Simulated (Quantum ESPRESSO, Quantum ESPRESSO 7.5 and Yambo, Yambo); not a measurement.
## Excitons of RbCl (Fm-3m) on ever denser meshes

Aim: follow the lowest exciton of RbCl (Fm-3m) as the mesh is refined.

Calculated with Quantum ESPRESSO 7.5 and Yambo 5.3.0; PBE and many-body steps on it, plane waves.

Most raw output is cut from this account.

**1. The starting structure**

Symmetry: Fm-3m, No. 225, cubic system. The conventional cell has a = 6.579 Å, b = 6.579 Å, c = 6.579 Å, α = 90.00°, β = 90.00°, γ = 90.00°. Rb has 6 Cl at 3.29 Å nearest. Nearest to Cl lie 6 Rb at 3.29 Å. Farther neighbours and most contacts between anions are not listed.

The cell and positions come from the Crystallography Open Database and are kept as given unless a step says otherwise.

**2. Empty states on the mesh, 4×4×4 mesh, 169 bands**

This step: Quantum ESPRESSO 7.5; DFT, PBE, plane waves, norm-conserving pseudopotentials.

The sums over transitions need many empty states on a uniform mesh; this step solves for them.

File pw.in:

```
&control
  calculation = 'nscf'
  prefix = 'x'
  outdir = 'o'
  pseudo_dir = 'pseudo'
/
&system
  ibrav = 0
  nat = 2
  ntyp = 2
  ecutwfc = 50.0
  nbnd = 169
  force_symmorphic = .true.
/
&electrons
  conv_thr = 1e-9
  electron_maxstep = 80
  diago_full_acc = .true.
  diago_thr_init = 5e-6
/
ATOMIC_SPECIES
  Rb 85.468 Rb.upf
  Cl 35.45 Cl.upf
CELL_PARAMETERS angstrom
  0.0000000000 3.2895000000 3.2895000000
  3.2895000000 0.0000000000 3.2895000000
  3.2895000000 3.2895000000 -0.0000000000
ATOMIC_POSITIONS crystal
  Rb 0.0000000000 0.0000000000 0.0000000000
  Cl 0.5000000000 0.5000000000 0.5000000000
K_POINTS automatic
  4 4 4 0 0 0
```

On the command line:

```sh
OMP_NUM_THREADS=1 mpirun -n 8 pw.x -nk 4 -in pw.in > pw.out
```

It took 5.3 s on 8 MPI ranks of Intel Xeon at 2.60GHz (Ice Lake), shared host; peak memory 0.6 GiB.

This step gave:

| Quantity | Value |
| --- | --- |
| gap | 5.003 eV |
| k of the valence top | 0, 0, 0 |
| k of the conduction bottom | 0, 0, 0 |
| least direct gap | 5.003 eV |
| k points computed | 8 |
| lowest point of the top converged band, above the valence top | 94.4800 eV |

On this mesh the gap is 5.003 eV.

The density comes from a self-consistent run that is not shown.

**3. Conversion and set-up**

This step: Yambo 5.3.0; conversion and set-up on PBE, plane waves, norm-conserving pseudopotentials.

The states are converted to the many-body program's format and the q mesh is built.

On the command line:

```sh
(cd o/x.save; p2y > p2y.log; mv SAVE ../..); yambo > setup.log
```

**4. Screening and self-energy, 4×4×4 mesh, 169 bands, screening to 163.3 eV**

G0W0 replaces the xc potential by the self-energy, built once from these orbitals. Only a window of levels is corrected, while the sums run over the empty bands that the input names.

This step: G0W0 on PBE, plane waves, norm-conserving pseudopotentials.

File gw1.in:

```
HF_and_locXC
gw0
dyson
ppa
em1d
rim_cut
RandQpts= 1000000
RandGvec= 1 RL
EXXRLvcs= 50 Ry
VXCRLvcs= 200 Ry
Chimod= "HARTREE"
% BndsRnXp
 1 | 169 |
%
NGsBlkXp= 12 Ry
% LongDrXp
 1 | 1 | 1 |
%
% GbndRnge
 1 | 169 |
%
DysSolver= "n"
ExtendOut
PPAPntXp= 27.21138 eV
% QPkrange
 1 | 1 | 7 | 10 |
%
```

On the command line:

```sh
OMP_NUM_THREADS=1 mpirun -n 8 yambo -F gw1.in -J gw1 -C gw1 > gw1.log
```

Numbers from this step:

| Item | Value |
| --- | --- |
| G0W0 gap on the points computed | 7.804 eV |
| starting gap on the mesh | 5.003 eV |
| k of the valence top | 0, 0, 0 |
| k of the conduction bottom | 0, 0, 0 |
| least direct G0W0 gap on the computed points | 7.804 eV |

The gap on the mesh goes from 5.00 eV to 7.80 eV, a correction of +2.80 eV.

The gap opens by 2.801 eV; the next steps shift the empty bands rigidly by 2.801 eV. The exciton steps add spin-orbit coupling, which this shift does not hold.

**5. Empty states on the mesh, 4×4×4 mesh, 48 bands**

This step: Quantum ESPRESSO 7.5; DFT, PBE with spin-orbit coupling, plane waves, norm-conserving pseudopotentials.

Changes to pw.in since step 2:

```diff
@@ -11,4 +11,6 @@
   ecutwfc = 50.0
-  nbnd = 169
+  nbnd = 48
   force_symmorphic = .true.
+  noncolin = .true.
+  lspinorb = .true.
 /
```

On the command line:

```sh
OMP_NUM_THREADS=1 mpirun -n 8 pw.x -nk 4 -in pw.in > pw.out
```

Wall time 3.9 s (8 MPI ranks); peak memory 0.53 GiB.

This step gave:

| Item | Value |
| --- | --- |
| gap | 4.958 eV |
| k of the valence top | 0, 0, 0 |
| k of the conduction bottom | 0, 0, 0 |
| least direct gap | 4.958 eV |
| k points computed | 8 |
| lowest point of the top converged band, above the valence top | 19.64 eV |

On this mesh the gap is 4.958 eV.

The density comes from a self-consistent run that is not shown, made with spin-orbit coupling and fully relativistic files.

**6. Conversion and set-up**

This step: Yambo 5.3.0; conversion and set-up on PBE with spin-orbit coupling, plane waves, norm-conserving pseudopotentials.

On the command line:

```sh
(cd o/x.save; p2y > p2y.log; mv SAVE ../..); yambo > setup.log
```

**7. Excitons**

Optical absorption needs the electron-hole interaction, solved here in a basis of vertical transitions on the mesh.

This step: Bethe-Salpeter equation on PBE with a scissors shift with spin-orbit coupling, plane waves, norm-conserving pseudopotentials.

File bse3.in:

```
optics
bss
bse
em1s
dipoles
rim_cut
RandQpts= 1000000
RandGvec= 1 RL
Chimod= "HARTREE"
BSKmod= "SEX"
BSEmod= "resonant"
BSSmod= "d"
BSENGexx= 20 Ry
BSENGBlk= 4 Ry
% BSEQptR
 1 | 1 |
%
% BSEBands
 11 | 18 |
%
% BEnRange
 0 | 10 | eV
%
% BDmRange
 0.1 | 0.1 | eV
%
BEnSteps= 101
% BLongDir
 1 | 0 | 0 |
%
% BndsRnXs
 3 | 48 |
%
NGsBlkXs= 4 Ry
% LongDrXs
 1 | 1 | 1 |
%
% KfnQP_E
 2.801 | 1.0 | 1.0 |
%
WRbsWF
FFTGvecs= 30 Ry
```

On the command line:

```sh
OMP_NUM_THREADS=2 mpirun -n 4 yambo -F bse3.in -J bse3 -C bse3 > bse3.log
```

Numbers from this step:

```yaml
transitions_in_the_window: 768
direct_gap_of_the_transition_levels: 7.759 eV
lowest_state: 6.585 eV
first_strong_exciton_over_a_fiftieth_of_the_strongest_listed: 6.610 eV
binding_of_the_lowest_state_below_the_direct_gap: 1.174 eV
coulomb_term_of_one_mesh_cell: 1.134 eV
```

The binding is 1.0 times the screened Coulomb term of one mesh cell (1.13 eV), so it is not shown settled.

The lowest state lies at 6.585 eV, 1.174 eV under the direct gap.

Lines within 3 meV are set at the lowest of them, and the highest group, which the list may cut short, is left out. Lines of the exciton spectrum (strongest = 100):

| position (eV) | lines merged | strength, relative |
| --- | --- | --- |
| 6.585 | 5 | 0.0 |
| 6.610 | 3 | 99 |
| 6.714 | 1 | 0.0 |
| 6.732 | 3 | 94 |
| 7.569 | 5 | 0.0 |
| 7.602 | 3 | 100 |
| 7.674 | 1 | 0.0 |

The ε₂ has structure finer than the step of the table below, so its rows give means over 0.5 eV, whole bins alone (the curve runs from 0 to 10 eV). Peaks (eV: height): BSE 6.70: 2.09, 7.70: 3.50, 8.90: 1.93; no electron-hole interaction 7.80: 0.517, 9.20: 3.50.

Field along x; broadening 0.1 eV; transition window only. Limits: finite bands, cutoff and mesh; exciton not shown settled in the k mesh. Table of ε₂ by photon energy; means over each step:

| photon energy (eV) | BSE | no electron-hole interaction |
| --- | --- | --- |
| 0.5 | 0.00223 | 0.00138 |
| 1.0 | 0.00258 | 0.00154 |
| 1.5 | 0.00302 | 0.00174 |
| 2.0 | 0.00360 | 0.00198 |
| 2.5 | 0.00436 | 0.00227 |
| 3.0 | 0.00541 | 0.00264 |
| 3.5 | 0.00690 | 0.00310 |
| 4.0 | 0.00914 | 0.00370 |
| 4.5 | 0.0128 | 0.00451 |
| 5.0 | 0.0196 | 0.00562 |
| 5.5 | 0.0352 | 0.00724 |
| 6.0 | 0.0975 | 0.00981 |
| 6.5 | 1.08 | 0.0145 |
| 7.0 | 0.618 | 0.0264 |
| 7.5 | 1.64 | 0.159 |
| 8.0 | 1.31 | 0.258 |
| 8.5 | 0.497 | 0.138 |
| 9.0 | 1.12 | 1.41 |
| 9.5 | 0.465 | 1.25 |

**8. Empty states on the mesh, 6×6×6 mesh, 48 bands**

This step: Quantum ESPRESSO 7.5; DFT, PBE with spin-orbit coupling, plane waves, norm-conserving pseudopotentials.

Changes to pw.in since step 5:

```diff
@@ -33,2 +33,2 @@
 K_POINTS automatic
-  4 4 4 0 0 0
+  6 6 6 0 0 0
```

On the command line:

```sh
OMP_NUM_THREADS=1 mpirun -n 8 pw.x -nk 4 -in pw.in > pw.out
```

Elapsed: 8.5 s, on 8 MPI ranks; peak memory 0.53 GiB; 66 s of CPU time.

Numbers from this step:

```yaml
gap: 4.958 eV
k_of_the_valence_top: 0, 0, 0
k_of_the_conduction_bottom: 0, 0, 0
least_direct_gap: 4.958 eV
k_points_computed: 16
lowest_point_of_the_top_converged_band_above_the_valence_top: 18.93 eV
```

On this mesh the gap is 4.958 eV.

**9. Conversion and set-up**

This step: Yambo 5.3.0; conversion and set-up on PBE with spin-orbit coupling, plane waves, norm-conserving pseudopotentials.

On the command line:

```sh
(cd o/x.save; p2y > p2y.log; mv SAVE ../..); yambo > setup.log
```

**10. k mesh (6×6×6)**

This step: Bethe-Salpeter equation on PBE with a scissors shift with spin-orbit coupling, plane waves, norm-conserving pseudopotentials.

bse5.in, as its differences from bse3.in of step 7:

```diff
@@ -18,3 +18,3 @@
 % BSEBands
- 11 | 18 |
+ 13 | 18 |
 %
```

On the command line:

```sh
OMP_NUM_THREADS=2 mpirun -n 4 yambo -F bse5.in -J bse5 -C bse5 > bse5.log
```

Numbers from this step:

| Quantity | Value |
| --- | --- |
| transitions in the window | 1728 |
| direct gap of the transition levels | 7.759 eV |
| lowest state | 6.877 eV |
| first strong exciton (over a fiftieth of the strongest listed) | 6.900 eV |
| binding of the lowest state below the direct gap | 0.8823 eV |
| Coulomb term of one mesh cell | 0.7566 eV |

The binding is 1.2 times the screened Coulomb term of one mesh cell (0.76 eV), so it is not shown settled.

The lowest state lies at 6.877 eV, 0.882 eV under the direct gap.

The ε₂ has structure finer than the step of the table below, so its rows give means over 0.25 eV, whole bins alone (the curve runs from 0 to 10 eV). Peaks (eV: height): BSE 6.900: 1.93, 7.600: 1.80, 8.200: 1.97, 9.600: 0.596; no electron-hole interaction 8.500: 1.20, 9.600: 2.30.

Field along x; broadening 0.1 eV; transition window only. Limits: finite bands, cutoff and mesh; exciton not shown settled in the k mesh. The ε₂ by photon energy; means over each step:

| photon energy (eV) | BSE | no electron-hole interaction |
| --- | --- | --- |
| 0.25 | 0.00168 | 0.00110 |
| 0.50 | 0.00180 | 0.00117 |
| 0.75 | 0.00193 | 0.00123 |
| 1.00 | 0.00208 | 0.00131 |
| 1.25 | 0.00224 | 0.00139 |
| 1.50 | 0.00242 | 0.00147 |
| 1.75 | 0.00263 | 0.00157 |
| 2.00 | 0.00287 | 0.00167 |
| 2.25 | 0.00314 | 0.00179 |
| 2.50 | 0.00345 | 0.00192 |
| 2.75 | 0.00380 | 0.00207 |
| 3.00 | 0.00422 | 0.00223 |
| 3.25 | 0.00472 | 0.00241 |
| 3.50 | 0.00531 | 0.00262 |
| 3.75 | 0.00602 | 0.00285 |
| 4.00 | 0.00689 | 0.00312 |
| 4.25 | 0.00798 | 0.00343 |
| 4.50 | 0.00936 | 0.00379 |
| 4.75 | 0.0111 | 0.00421 |
| 5.00 | 0.0135 | 0.00470 |
| 5.25 | 0.0169 | 0.00530 |
| 5.50 | 0.0218 | 0.00602 |
| 5.75 | 0.0295 | 0.00691 |
| 6.00 | 0.0432 | 0.00803 |
| 6.25 | 0.0723 | 0.00948 |
| 6.50 | 0.167 | 0.0114 |
| 6.75 | 0.818 | 0.0142 |
| 7.00 | 1.11 | 0.0184 |
| 7.25 | 0.746 | 0.0261 |
| 7.50 | 1.53 | 0.0519 |
| 7.75 | 0.876 | 0.128 |
| 8.00 | 0.990 | 0.107 |
| 8.25 | 1.73 | 0.264 |
| 8.50 | 1.33 | 0.921 |
| 8.75 | 0.646 | 0.465 |
| 9.00 | 0.461 | 0.386 |
| 9.25 | 0.374 | 0.943 |
| 9.50 | 0.502 | 1.67 |
| 9.75 | 0.318 | 1.70 |

The window of bands is narrower than in the first exciton run, so this row is not like for like with it.

**11. Empty states on the mesh, 8×8×8 mesh, 48 bands**

This step: Quantum ESPRESSO 7.5; DFT, PBE with spin-orbit coupling, plane waves, norm-conserving pseudopotentials.

Changes to pw.in since step 8:

```diff
@@ -33,2 +33,2 @@
 K_POINTS automatic
-  6 6 6 0 0 0
+  8 8 8 0 0 0
```

On the command line:

```sh
OMP_NUM_THREADS=1 mpirun -n 8 pw.x -nk 4 -in pw.in > pw.out
```

Run time: 10 s. Hardware: 8 MPI ranks; peak memory 0.53 GiB.

Numbers from this step:

| Property | Result |
| --- | --- |
| gap | 4.958 eV |
| k of the valence top | 0, 0, 0 |
| k of the conduction bottom | 0, 0, 0 |
| least direct gap | 4.958 eV |
| k points computed | 29 |
| lowest point of the top converged band, above the valence top | 19.08 eV |

On this mesh the gap is 4.958 eV.

**12. Conversion and set-up**

This step: Yambo 5.3.0; conversion and set-up on PBE with spin-orbit coupling, plane waves, norm-conserving pseudopotentials.

On the command line:

```sh
(cd o/x.save; p2y > p2y.log; mv SAVE ../..); yambo > setup.log
```

**13. k mesh (8×8×8)**

This step: Bethe-Salpeter equation on PBE with a scissors shift with spin-orbit coupling, plane waves, norm-conserving pseudopotentials.

bse7.in is the same as bse5.in of step 10.

On the command line:

```sh
OMP_NUM_THREADS=2 mpirun -n 4 yambo -F bse7.in -J bse7 -C bse7 > bse7.log
```

Numbers from this step:

```yaml
transitions_in_the_window: 4096
direct_gap_of_the_transition_levels: 7.759 eV
lowest_state: 6.918 eV
first_strong_exciton_over_a_fiftieth_of_the_strongest_listed: 6.945 eV
binding_of_the_lowest_state_below_the_direct_gap: 0.8418 eV
coulomb_term_of_one_mesh_cell: 0.5674 eV
```

The binding is 1.5 times the screened Coulomb term of one mesh cell (0.57 eV), so it is not shown settled.

The lowest state lies at 6.918 eV, 0.842 eV under the direct gap.

The window of bands is narrower than in the first exciton run, so this row is not like for like with it.

**14. Spectrum in a wider window**

File bse8.in:

```
optics
bss
bse
em1s
dipoles
rim_cut
RandQpts= 1000000
RandGvec= 1 RL
Chimod= "HARTREE"
BSKmod= "SEX"
BSEmod= "resonant"
BSSmod= "h"
BSENGexx= 20 Ry
BSENGBlk= 4 Ry
% BSEQptR
 1 | 1 |
%
% BSEBands
 13 | 22 |
%
% BEnRange
 0 | 13 | eV
%
% BDmRange
 0.1 | 0.1 | eV
%
BEnSteps= 131
% BLongDir
 1 | 0 | 0 |
%
% BndsRnXs
 3 | 48 |
%
NGsBlkXs= 4 Ry
% LongDrXs
 1 | 1 | 1 |
%
% KfnQP_E
 2.801 | 1.0 | 1.0 |
%
BSHayTrs= -0.02
FFTGvecs= 30 Ry
```

On the command line:

```sh
OMP_NUM_THREADS=2 mpirun -n 4 yambo -F bse8.in -J bse8,bse7_W -C bse8 > bse8.log
```

This step gave:

| Quantity | Value |
| --- | --- |
| transitions in the window | 12288 |
| direct gap of the transition levels | 7.759 eV |

The ε₂ has structure finer than the step of the table below, so its rows give means over 0.5 eV, whole bins alone (the curve runs from 0 to 13 eV). Peaks (eV: height): BSE 6.90: 3.33, 7.50: 2.75, 7.90: 4.10, 8.70: 1.39, 11.50: 1.64; no electron-hole interaction 8.20: 0.622, 9.70: 2.17, 10.70: 2.81, 12.30: 1.73, 12.70: 1.75.

Field along x; broadening 0.1 eV; transition window only. Limits: finite bands, cutoff and mesh; exciton not shown settled in the k mesh. Table of ε₂ by photon energy; means over each step:

| photon energy (eV) | BSE | no electron-hole interaction |
| --- | --- | --- |
| 0.5 | 0.00355 | 0.00212 |
| 1.0 | 0.00408 | 0.00235 |
| 1.5 | 0.00475 | 0.00263 |
| 2.0 | 0.00561 | 0.00296 |
| 2.5 | 0.00673 | 0.00336 |
| 3.0 | 0.00823 | 0.00385 |
| 3.5 | 0.0103 | 0.00446 |
| 4.0 | 0.0134 | 0.00523 |
| 4.5 | 0.0183 | 0.00623 |
| 5.0 | 0.0268 | 0.00757 |
| 5.5 | 0.0441 | 0.00943 |
| 6.0 | 0.0941 | 0.0122 |
| 6.5 | 0.610 | 0.0166 |
| 7.0 | 1.85 | 0.0249 |
| 7.5 | 1.95 | 0.0577 |
| 8.0 | 2.78 | 0.267 |
| 8.5 | 1.11 | 0.401 |
| 9.0 | 0.938 | 0.911 |
| 9.5 | 0.615 | 1.39 |
| 10.0 | 0.424 | 2.00 |
| 10.5 | 0.264 | 2.40 |
| 11.0 | 0.370 | 1.73 |
| 11.5 | 1.14 | 0.609 |
| 12.0 | 0.570 | 0.800 |
| 12.5 | 0.139 | 1.55 |

**15. The runs together**

| run | mesh | transitions | broadening (eV) | direct gap (eV) | lowest state (eV) | binding (eV) | mesh cell's term (eV) | tallest peak (eV) | height |
| --- | --- | --- | --- | --- | --- | --- | --- | --- | --- |
| excitons | 4×4×4 | 768 | 0.1 | 7.759 | 6.585 | 1.174 | 1.134 | 7.70 | 3.50 |
| k mesh (6×6×6) | 6×6×6 | 1728 | 0.1 | 7.759 | 6.877 | 0.882 | 0.757 | 8.20 | 1.97 |
| k mesh (8×8×8) | 8×8×8 | 4096 | 0.1 | 7.759 | 6.918 | 0.842 | 0.567 | 8.00 | 2.46 |
| spectrum in a wider window | 8×8×8 | 12288 | 0.1 | 7.759 | - | - | - | 7.90 | 4.10 |

**16. Outcome**

```json
{
  "excitons": "lowest state 6.585 eV (not settled in the k mesh)",
  "k mesh (6×6×6)": "lowest state 6.877 eV (not settled in the k mesh)",
  "k mesh (8×8×8)": "lowest state 6.918 eV (not settled in the k mesh)",
  "spectrum in a wider window": "tallest peak 7.9 eV"
}
```

**Reading.** On the 4×4×4 mesh the lowest exciton lies at 6.585 eV, 1.174 eV below the direct gap; one cell of the mesh carries a screened Coulomb term of 1.13 eV, so this binding is not shown settled. That state is dark or weak; the first strong one lies at 6.610 eV. Bindings below are those of the lowest state. Between the two densest meshes the binding falls by 0.21 of the fall in the mesh cell's term (the screened Coulomb energy of a charge repeated on the supercell that the mesh stands for), so it has nearly stopped following the mesh. k mesh (6×6×6), against «excitons (4×4×4)»: the lowest state moves by +0.292 eV (keys changed: BSEBands, the mesh and the band window). k mesh (8×8×8), against «k mesh (6×6×6)»: the lowest state moves by +0.040 eV. Spectrum in a wider window, against «k mesh (8×8×8)»: the tallest peak goes from 8.00 eV to 7.90 eV (keys changed: BSEBands, BSSmod, BEnRange, BSHayTrs, BEnSteps and the band window). Lines within a few meV of each other can be one level split by numerical noise, or distinct levels. Screening is static and electronic alone, and only transitions inside the band window count.

[Paths, hosts, dates, memory and timing lines, banners, echoed tables and standing remarks are left out of the program output.]

[Logs are printed without paths, hosts, clocks, repeated set-up lines and the standing remarks that a program may print on its own settings, such as how far it seeks lower states.]

[Runs of the session that timed out or met a known fault of the program may be left out.]

[Hosts, paths, dates, database ids (printed as entryN), source tags and the programs' standing remarks are cut or masked in the printed files.]
